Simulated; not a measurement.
# BAs: B_T against temperature, fitted and tested on a withheld row

System: BAs, 1 B and 1 As in the cell, space group F-43m. Cell as run: a = 3.346, b = 3.346, c = 3.346 Å, angles 60.0, 60.0, 60.0°, 2 atoms. From the study “How BAs (F-43m) expands on warming”.

Method: DFT LDA, scalar-relativistic, plane waves, PAW. Settings shared by all rows: cutoff 487.2 eV, 12×12×12 k-mesh, fixed occupations, menu sort level, 2×2×2 q-mesh. The program's warnings: phonon interpolation lacks quadrupole term and thermal expansion settings.

Quasi-harmonic; a, b, c are the run's own cell vectors.

The table, with one value held back:

| temperature (K) | B_T (GPa) |
| --- | --- |
| 0 | 144.36 |
| 50 | 144.35 |
| 100 | 144.24 |
| 150 | 144.04 |
| 200 | 143.74 |
| 250 | 143.36 |
| 298.15 | 142.94 |
| 300 | 142.92 |
| 350 | 142.45 |
| 400 | 141.94 |
| 450 | 141.42 |
| 500 | 140.89 |
| 550 | 140.34 |
| 600 | 139.79 |
| 650 | 139.23 |
| 700 | 138.67 |
| 750 | ? |
| 800 | 137.54 |

Fit the rows given and predict the B_T at temperature = 750 K.

**Law.** Once most modes are excited, both the growth of the volume and the vibrations' own part of the curvature go almost in proportion to T, so B_T is close to a straight line. Only rows from 300 K up are used. In symbols, B_T = c0 + c1 τ, τ = T/100 K, with B_T in GPa.

**Fit.** Least squares on 10 rows: the means are 5.3 for τ and 140.519 for the value; the sums about the means are Sxx = 23.1 and Sxy = -24.957. So c1 = Sxy/Sxx = -1.0804 and c0 = 140.519 − c1 × 5.3 = 146.245.

| temperature (K) | τ | computed | fit | computed − fit |
| --- | --- | --- | --- | --- |
| 300 | 3 | 142.92 | 143.004 | -0.084 |
| 350 | 3.5 | 142.45 | 142.464 | -0.014 |
| 400 | 4 | 141.94 | 141.923 | 0.017 |
| 450 | 4.5 | 141.42 | 141.383 | 0.037 |
| 500 | 5 | 140.89 | 140.843 | 0.047 |
| 550 | 5.5 | 140.34 | 140.303 | 0.037 |
| 600 | 6 | 139.79 | 139.763 | 0.027 |
| 650 | 6.5 | 139.23 | 139.222 | 0.008 |
| 700 | 7 | 138.67 | 138.682 | -0.012 |
| 800 | 8 | 137.54 | 137.602 | -0.062 |

The modulus falls by 1.08 GPa for each 100 K, 0.76 % of its value at 300 K.

**Prediction.** At temperature = 750 K, τ = 7.5, so the law predicts 138.142 GPa. The computed value is 138.11 GPa, 0.032 below the prediction (under 0.1 % of it). The row lies between fitted rows, so this is an interpolation. The miss is smaller than the rms residual of the fit, 0.041.

Cost of the run (DFPT phonons and thermal expansion, LDA, BAs, 2 atoms, k-mesh 12×12×12, cutoff 487.2 eV, q-mesh 2×2×2): 2 min of wall time on 4 threads of Arm Neoverse V2, shared host.

[Hosts, paths, dates, database ids (printed as entryN), source tags and the programs' standing remarks are cut or masked in the printed files.]

[A step with changed settings may run another functional than the one named; its input shows which.]

[Pressures of single members of a volume series are the stress at the run's cutoff; with an incomplete basis they can lie off −dE/dV of the same runs, and they are not shown converged.]
